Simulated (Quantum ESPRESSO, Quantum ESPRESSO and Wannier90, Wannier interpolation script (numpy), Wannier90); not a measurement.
# Strain and the Hall conductivities of VRu

How sensitive is the Hall response of VRu to the lattice?

Main program and level: Quantum ESPRESSO and Wannier90; PBE, plane waves, spinors with spin–orbit coupling; Wannier interpolation.

## Step 1: The structure

The structure is cubic, space group Pm-3m (No. 221). The conventional cell has a = 2.990 Å, b = 2.990 Å, c = 2.990 Å, α = 90.00°, β = 90.00°, γ = 90.00°. Nearest to V lie 8 Ru at 2.59 Å. Nearest to Ru lie 8 V at 2.59 Å. Farther neighbours are not listed.

The cell is taken from the Crystallography Open Database. 

## Step 2: The state with spin–orbit coupling, Quantum ESPRESSO

Anomalous and spin Hall currents need spin–orbit coupling here, so the states are spinors from the start. The run fixes the density and the energy scale for the windows of the Wannier step. With the coupling on, the direction of the moments lowers the symmetry and decides which components may be finite.

Starting order: parallel moments, majority spin along (0.00, 0.00, 1.00).

Contents of scf.in:

```
&control
  calculation = 'scf', prefix = 'w', outdir = './tmp', pseudo_dir = './pseudo'
/
&system
  ibrav = 0, nat = 2, ntyp = 2
  ecutwfc = 71
  occupations = 'smearing', smearing = 'fd', degauss = 0.003675
  nbnd = 55
  noncolin = .true., lspinorb = .true.
  starting_magnetization(1) = 0.173, angle1(1) = 0.0000, angle2(1) = 0.0000
  starting_magnetization(2) = 0.141, angle1(2) = 0.0000, angle2(2) = 0.0000
/
&electrons
  conv_thr = 1e-09, mixing_beta = 0.4, mixing_mode = 'plain', electron_maxstep = 100
/
CELL_PARAMETERS angstrom
 2.99000000 0.00000000 0.00000000
 0.00000000 2.99000000 0.00000000
 0.00000000 0.00000000 2.99000000
ATOMIC_SPECIES
 V 1.0 V.upf
 Ru 1.0 Ru.upf
ATOMIC_POSITIONS crystal
 V 0.50000000 0.50000000 0.50000000
 Ru 0.00000000 0.00000000 0.00000000
K_POINTS automatic
 7 7 7 0 0 0
```

On the command line:

```bash
OMP_NUM_THREADS=1 mpirun -n 4 pw.x -nk 4 -in scf.in > scf.out
```

What it wrote:

```text
[excerpt: banner, timings and solver notes left out]
Program PWSCF v.7.5 starts
     bravais-lattice index     =            0
     lattice parameter (alat)  =       5.6503  a.u.
     unit-cell volume          =     180.3890 (a.u.)^3
     number of atoms/cell      =            2
     number of atomic types    =            2
     number of electrons       =        29.00
     number of Kohn-Sham states=           55
[...]
Called by *egterg:
     Called by h_psi:
                                        0.00s GPU  (     542 calls)
     General routines
     Parallel routines
=------------------------------------------------------------------------------=
   JOB DONE.
=------------------------------------------------------------------------------=
=------------------------------------------------------------------------------=
   JOB DONE.
=------------------------------------------------------------------------------=
[key lines of the parts left out:]
total magnetization       =     0.00    -0.00     0.50 Bohr mag/cell
!    total energy              =    -349.78641047 Ry
the Fermi energy is    21.1508 ev
convergence has been achieved in  17 iterations
```

The job ended after 42 s (4 MPI ranks of Arm Neoverse V1, shared host).

Numbers from this step:

```yaml
fermi_energy: 21.15 eV
magnetization: 0, 0, 0.5 μB
absolute_magnetization: 0.67 μB
```

The largest moment ends at 0.52 μB, far under the largest typed one.

## Step 3: States on the Wannier mesh

This interface needs every point of a uniform mesh, without symmetry, and many empty states for the outer window.

Contents of nscf.in:

```
&control
  calculation = 'nscf', prefix = 'w', outdir = './tmp', pseudo_dir = './pseudo', verbosity = 'low'
/
&system
  ibrav = 0, nat = 2, ntyp = 2
  ecutwfc = 71
  occupations = 'smearing', smearing = 'fd', degauss = 0.003675
  nbnd = 90
  noncolin = .true., lspinorb = .true.
  starting_magnetization(1) = 0.173, angle1(1) = 0.0000, angle2(1) = 0.0000
  starting_magnetization(2) = 0.141, angle1(2) = 0.0000, angle2(2) = 0.0000
  nosym = .true., noinv = .true.
/
&electrons
  conv_thr = 1e-09, mixing_beta = 0.4, mixing_mode = 'plain', electron_maxstep = 100, diago_full_acc = .true.
/
CELL_PARAMETERS angstrom
 2.99000000 0.00000000 0.00000000
 0.00000000 2.99000000 0.00000000
 0.00000000 0.00000000 2.99000000
ATOMIC_SPECIES
 V 1.0 V.upf
 Ru 1.0 Ru.upf
ATOMIC_POSITIONS crystal
 V 0.50000000 0.50000000 0.50000000
 Ru 0.00000000 0.00000000 0.00000000
K_POINTS crystal
125
 0.0000000000 0.0000000000 0.0000000000 0.00800000
 0.0000000000 0.0000000000 0.2000000000 0.00800000
 0.0000000000 0.0000000000 0.4000000000 0.00800000
 ... (the rest of the uniform mesh)
```

On the command line:

```bash
OMP_NUM_THREADS=1 mpirun -n 4 pw.x -nk 4 -in nscf.in > nscf.out
```

What it wrote:

```text
[excerpt: banner, timings and solver notes left out]
[banner, memory and clock lines left out]
     bravais-lattice index     =            0
     lattice parameter (alat)  =       5.6503  a.u.
     unit-cell volume          =     180.3890 (a.u.)^3
     number of atoms/cell      =            2
     number of atomic types    =            2
     number of electrons       =        29.00
     number of Kohn-Sham states=           90
     kinetic-energy cutoff     =      71.0000  Ry
     charge density cutoff     =     284.0000  Ry
[...]
new r_m :   0.3572 (alat units)  2.0185 (a.u.) for type    2
     The potential is recalculated from file :
     ./tmp/w.save/charge-density
     Starting wfcs are   40 randomized atomic wfcs +   50 random wfcs
     Band Structure Calculation
     End of band structure calculation
     Number of k-points >= 100: set verbosity='high' to print the bands.
     the Fermi energy is    21.1681 ev
     (compare with:    21.1508 eV, computed in scf)
     XML data file, pseudopotentials, collected wavefunctions
                                        0.00s GPU  (    1211 calls)
                                        0.00s GPU  (    1211 calls)
```

Run time: 2.1 min. Hardware: 4 MPI ranks; 8.5 min of CPU time.

## Step 4: Overlaps, projections and spin matrices

Overlaps between neighbouring points give spreads and the position operator; the spin matrices serve the spin current.

Contents of pw2wan.in:

```
&inputpp
  outdir = './tmp', prefix = 'w', seedname = 'w'
  write_mmn = .true., write_amn = .true., write_spn = .true., spn_formatted = .true.
/
```

On the command line:

```bash
OMP_NUM_THREADS=1 mpirun -n 4 pw2wannier90.x -in pw2wan.in > pw2wannier90.out
```

What it wrote:

```text
[excerpt: banner, timings and solver notes left out]
[banner, memory and clock lines left out]
     Reading nscf_save data
     ./tmp/w.save/
     IMPORTANT: XC functional enforced from input :
     Exchange-correlation= PBE
                           (   1   4   3   4   0   0   0)
     Any further DFT definition will be discarded
     Please, verify this is what you really want
     Reading collected, re-writing distributed wavefunctions
      Spin CASE ( non-collinear )
  Wannier mode is: standalone
  -----------------
  *** Reading nnkp
  -----------------
[...]
0.500000    0.500000    0.500000  1  1  1    1.000000
[... cut ...]
  *** Compute  A projections
  Number of local k points =      125
  AMN calculated
  ---------------
  *** Compute  M
  ---------------
  Number of local k points =      125
  MMN calculated
  ------------------
  *** Compute  Spin
  ------------------
  Number of local k points =      125
  SPIN calculated
  *** Orbital terms are not computed
  *** SHC terms are not computed
  ----------------
  *** Write bands
  ----------------
  *** Plot info is not printed
  *** Parity info is not printed
  ------------
  *** Stop pp
  ------------
     Internal routines:
     Internal routines:
```

The job ended after 34 s (4 MPI ranks; 2.2 min of CPU time).

## Step 5: Wannier90

The subspace is chosen for smoothness across the zone with the frozen states kept; with no localisation steps the functions are the projections of the trial orbitals on that subspace.

Contents of w.win:

```
num_wann = 36
num_bands = 74
exclude_bands = 1-16
dis_win_max = 68.01
dis_froz_max = 24.15
dis_num_iter = 40
dis_conv_tol = 1e-7
dis_mix_ratio = 0.8
num_iter = 0
conv_tol = 1e-6
conv_window = 4
num_print_cycles = 50
guiding_centres = true
spinors = true
spn_formatted = true
write_u_matrices = true
begin projections
f=0.500000,0.500000,0.500000:s;p;d
f=0.000000,0.000000,0.000000:s;p;d
end projections
begin unit_cell_cart
ang
 2.99000000 0.00000000 0.00000000
 0.00000000 2.99000000 0.00000000
 0.00000000 0.00000000 2.99000000
end unit_cell_cart
begin atoms_frac
V 0.50000000 0.50000000 0.50000000
Ru 0.00000000 0.00000000 0.00000000
end atoms_frac
mp_grid = 5 5 5
begin kpoints
 0.0000000000 0.0000000000 0.0000000000
 0.0000000000 0.0000000000 0.2000000000
 0.0000000000 0.0000000000 0.4000000000
 ... (the rest of the uniform mesh)
end kpoints
```

On the command line:

```bash
OMP_NUM_THREADS=1 mpirun -n 4 wannier90.x w > wannier90.out
```

What it wrote:

```text
[excerpt: banners, tables of k-points and intermediate centres left out]
                                    SYSTEM
                                    ------
                              Lattice Vectors (Ang)
                    a_1     2.990000   0.000000   0.000000
                    a_2     0.000000   2.990000   0.000000
                    a_3     0.000000   0.000000   2.990000
                   Unit Cell Volume:      26.73090  (Ang^3)
                        Reciprocal-Space Vectors (Ang^-1)
                    b_1     2.101400   0.000000   0.000000
[...]
 All done: wannier90 exiting
```

Wannier90's subspace iteration was stopped at its cap, which is common practice; the check of the interpolation is the first test of the model.

This step gave:

- gauge-invariant spread: 26.16 Å²
- diagonal spread: 5.83e-5 Å²
- off-diagonal spread: 19.21 Å²
- total spread: 45.37 Å²

## Step 6: Sums over the zone

The Berry curvature peaks sharply where spin–orbit coupling splits states near the Fermi energy, so the sum is repeated on finer meshes, and a temperature smooths the occupation step.

A script takes Wannier90's subspace and gauge as they are, with no iterations of its own, and reads the exact spin matrices. Pairs of states closer than 0.02 eV are damped in the spin and orbital sums (the key broadening serves the optics alone). Meshes are rounded to multiples of the Wannier mesh, and the results are averaged over the point group, which imposes its zeros and equalities. The key l_leaves_out drops the listed p shells from the orbital operator. Vectors are given as (σ_yz, σ_zx, σ_xy). The axis is that of the majority spin, which the programs print as a positive magnetization (up less down electrons); the magnetic moment of electrons points against their spin, so papers that count along it give the other sign.

Contents of berry.in:

```
seed = w
model = wannier90
reduce_mesh = true
fermi_energy = 21.15076
temperature = 200
threads = 4
electrons = 13
moments = -0.000 0.000 0.521  -0.000 0.000 -0.077
meshes = 25 25 25  55 55 55  85 85 85
outer_window = 12.89 68.01
frozen_window = 12.89 24.15
l_leaves_out = 2 5  # p shells of the metals
broadening = 0.05
plane = -0.5 -0.5 -0.0  1 0 0  0 1 0
plane_points = 61
node_window = 0.2
node_mesh = 14
```

On the command line:

```bash
python berry.py berry.in
```

What it wrote:

```text
Wannier interpolation of Berry-phase quantities

 bands 74, functions 36, k-points 125 (5 5 5), neighbours 6
 states in the outer window: 68 to 73; frozen: 20 to 22
 subspace: Omega_I = 26.1572 A^2 [...]; least singular value of the projections 1.14e-01; [...]; share on the trial orbitals 0.9899
 total spread 45.3695 A^2
   n      centre (A)                     spread (A^2)
   1    1.4950    1.4950    1.4950     1.8760
   2    1.4950    1.4950    1.4950     1.9188
   3    1.4950    1.4950    1.4950     1.8086
   4    1.4950    1.4950    1.4950     1.8400
   5    1.4950    1.4950    1.4950     1.8086
   6    1.4950    1.4950    1.4950     1.8400
[...]
sums are averaged over 16 operations of the point group (8 with time reversal)
 Fermi level of the model for 13 electrons at 200 K: 21.1715 eV (+21 meV from the typed one)
 model ready after 11 s

 anomalous Hall conductivity at the Fermi level (S/cm)
   mesh            T = 0: yz          zx          xy    |  T: yz          zx          xy       seconds   points summed
   25   25   25          0.0         0.0      -402.3  |         0.0         0.0      -481.4      12.1     15625
   55   55   55          0.0         0.0      -232.7  |         0.0         0.0      -459.7      12.4     15750
   85   85   85          0.0         0.0      -232.5  |         0.0         0.0      -240.1      40.2     50625
 mesh 25 25 25: spin Hall z:xy x:yz y:zx      60.9    -355.9    -295.1; orbital    3627.4    3561.0    3572.9; Nernst   0.000   0.000  -3.000
 mesh 55 55 55: spin Hall z:xy x:yz y:zx      23.9    -288.3    -329.6; orbital    3643.4    3597.3    3610.6; Nernst   0.000   0.000  -2.324
 mesh 85 85 85: spin Hall z:xy x:yz y:zx      15.6    -269.0    -300.7; orbital    3644.3    3589.5    3605.2; Nernst   0.000   0.000  -1.938
 largest part removed by the averaging on the shifted mesh 25 25 25 (noise of model and mesh): ahc 81, shc 149, ohc 44

 at the Fermi level, T = 200 K: states below 13.000, density of states 2.688 /eV a cell
 anomalous Nernst conductivity yz zx xy (A/(m K)):     0.000     0.000    -1.938
 plasma energies xx yy zz (eV):    6.255    6.255    6.262
 spin moment of the model (muB):    0.000    0.000    0.572
 orbital moment about the atoms (muB):   0.0000   0.0000  -0.0096
 spin Hall conductivity ((hbar/e) S/cm); rows current, columns field
   x         0.0        0.0        0.0
             0.0        0.0     -269.0
             0.0      300.7        0.0
   y         0.0        0.0      269.0
             0.0        0.0        0.0
          -300.7        0.0        0.0
   z         0.0       15.6        0.0
           -15.6        0.0        0.0
             0.0        0.0        0.0
 orbital (atom-centred) Hall conductivity ((hbar/e) S/cm); rows current, columns field
   x         0.0        0.0        0.0
             0.0        0.0     3589.5
             0.0    -3605.2        0.0
   y         0.0        0.0    -3589.5
             0.0        0.0        0.0
          3605.2        0.0        0.0
   z         0.0     3644.3        0.0
         -3644.3        0.0        0.0
             0.0        0.0        0.0
[...]
curvature map on 61 x 61 points: largest |Omega| x y z (A^2)        0.0        0.0       38.2

 touching points of neighbouring bands within 0.2 eV: 40 found (13 s; the search isn't exhaustive)
    k (fractional)              lower band  E-EF (eV)  Chern number
   0.0719  -0.0719   0.2083       14       0.192 line or unresolved
  -0.0719   0.0719   0.2083       14       0.192 line or unresolved
  -0.4921  -0.4659   0.0000        9      -0.019 line or unresolved
  -0.2054   0.1470   0.5000       13      -0.181 line or unresolved
   0.1470  -0.2054   0.5000       13      -0.181 line or unresolved
  -0.1988   0.5000   0.1578       13      -0.178 line or unresolved
   0.5000  -0.1988   0.1578       13      -0.178 line or unresolved
   0.0658  -0.0226  -0.5000       16      -0.043 line or unresolved
   0.1491   0.0000  -0.2603       15       0.059 line or unresolved
   0.0000   0.1491  -0.2603       15       0.059 line or unresolved
   0.3715  -0.2129   0.0000       14      -0.148 line or unresolved
  -0.2129   0.3715   0.0000       14      -0.148 line or unresolved
  -0.2088  -0.3828   0.0000       14      -0.181 line or unresolved
  -0.3828  -0.2088   0.0000       14      -0.181 line or unresolved
  -0.4807   0.0000  -0.4636        9      -0.087 line or unresolved
   0.0000  -0.4807  -0.4636        9      -0.087 line or unresolved
   0.0000   0.1505   0.2944       14      -0.109       -1
   0.1505   0.0000   0.2944       14      -0.109       -1
   0.0000   0.3711   0.1510       16       0.165 line or unresolved
   0.3711   0.0000   0.1510       16       0.165 line or unresolved
   0.0000   0.1243   0.3988       16       0.109 line or unresolved
   0.1243   0.0000   0.3988       16       0.109 line or unresolved
   0.3853   0.2075   0.0000       14      -0.191 line or unresolved
   0.2075   0.3853   0.0000       14      -0.191 line or unresolved
   0.0134   0.2752   0.2347       14       0.112 line or unresolved
   0.2752   0.0134   0.2347       14       0.112 line or unresolved
   0.1558   0.2234   0.0000       13       0.001 line or unresolved
   0.2234   0.1558   0.0000       13       0.001 line or unresolved
   0.0000  -0.1505  -0.2944       14      -0.109       +1
  -0.1505   0.0000  -0.2944       14      -0.109       +1
  -0.1960   0.1595   0.0000       13       0.103 line or unresolved
   0.1595  -0.1960   0.0000       13       0.103 line or unresolved
   0.0135   0.2752  -0.2347       14       0.112 line or unresolved
   0.2752   0.0135  -0.2347       14       0.112 line or unresolved
   0.0000  -0.2758   0.2324       14       0.104 line or unresolved
  -0.2758   0.0000   0.2324       14       0.104 line or unresolved
   0.1988   0.5000  -0.1578       13      -0.178 line or unresolved
   0.5000   0.1988  -0.1578       13      -0.178 line or unresolved
   0.0000  -0.1505   0.2944       14      -0.109       -1
  -0.1505   0.0000   0.2944       14      -0.109       -1

 done after 98 s
```

It took 98 s on 4 threads; peak memory 0.59 GiB; 5.2 min of CPU time.

The model could not be held against a path, so its sums are not taken as properties.

This step gave:

* least singular value of the projections: 0.1139

## Step 7: The state with spin–orbit coupling, Quantum ESPRESSO

The cell is changed (axial strain -0.040, counted from the unstrained cell), and the chain is run anew.

Starting order: parallel moments, majority spin along (0.00, 0.00, 1.00).

The cell differs from the one that the last finished run ended in (a 2.990 → 3.052 Å, b 2.990 → 3.052 Å, c 2.990 → 2.870 Å).

scf.in: that of step 2 with these lines changed.

```diff
@@ -16,5 +16,5 @@
 CELL_PARAMETERS angstrom
- 2.99000000 0.00000000 0.00000000
- 0.00000000 2.99000000 0.00000000
- 0.00000000 0.00000000 2.99000000
+ 3.05165597 0.00000000 0.00000000
+ 0.00000000 3.05165597 0.00000000
+ 0.00000000 0.00000000 2.87040000
 ATOMIC_SPECIES
```

On the command line:

```bash
OMP_NUM_THREADS=1 mpirun -n 4 pw.x -nk 4 -in scf.in > scf.out
```

What it wrote:

```text
[excerpt: banner, timings and solver notes left out]
[banner, memory and clock lines left out]
     bravais-lattice index     =            0
     lattice parameter (alat)  =       5.7668  a.u.
     unit-cell volume          =     180.3890 (a.u.)^3
     number of atoms/cell      =            2
     number of atomic types    =            2
     number of electrons       =        29.00
[...]
xc contribution           =     -57.07157710 Ry
     ewald contribution        =    -272.42630177 Ry
     total magnetization       =    -0.00     0.00     0.36 Bohr mag/cell
     absolute magnetization    =     0.43 Bohr mag/cell
     convergence has been achieved in  19 iterations
     XML data file, charge density, pseudopotentials, collected wavefunctions
                                        0.00s GPU  (     610 calls)
                                        0.00s GPU  (     610 calls)
[key lines of the parts left out:]
!    total energy              =    -349.78414069 Ry
the Fermi energy is    21.1328 ev
```

Elapsed: 50 s, on 4 MPI ranks.

Read from the output:

- Fermi energy: 21.13 eV
- magnetization: 0, 0, 0.36 μB
- absolute magnetization: 0.43 μB

The largest moment ends at 0.35 μB, far under the largest typed one.

(Part 1 of 2 ends here.)

[Logs and program files are shortened in this print: banners, set-up blocks, solver, clock and traceback lines can be left out without a mark of their own.]

[Logs are printed without paths, hosts, clocks, repeated set-up lines and the standing remarks that a program may print on its own settings, such as how far it seeks lower states.]

[Hosts, paths, dates, database ids (printed as entryN), source tags and the programs' standing remarks are cut or masked in the printed files.]

[Where a cell is said to come from a database of computed structures, the database is the Materials Project.]

[Lattice constants of own cells that a recipe calls measured were typed without a cited source.]
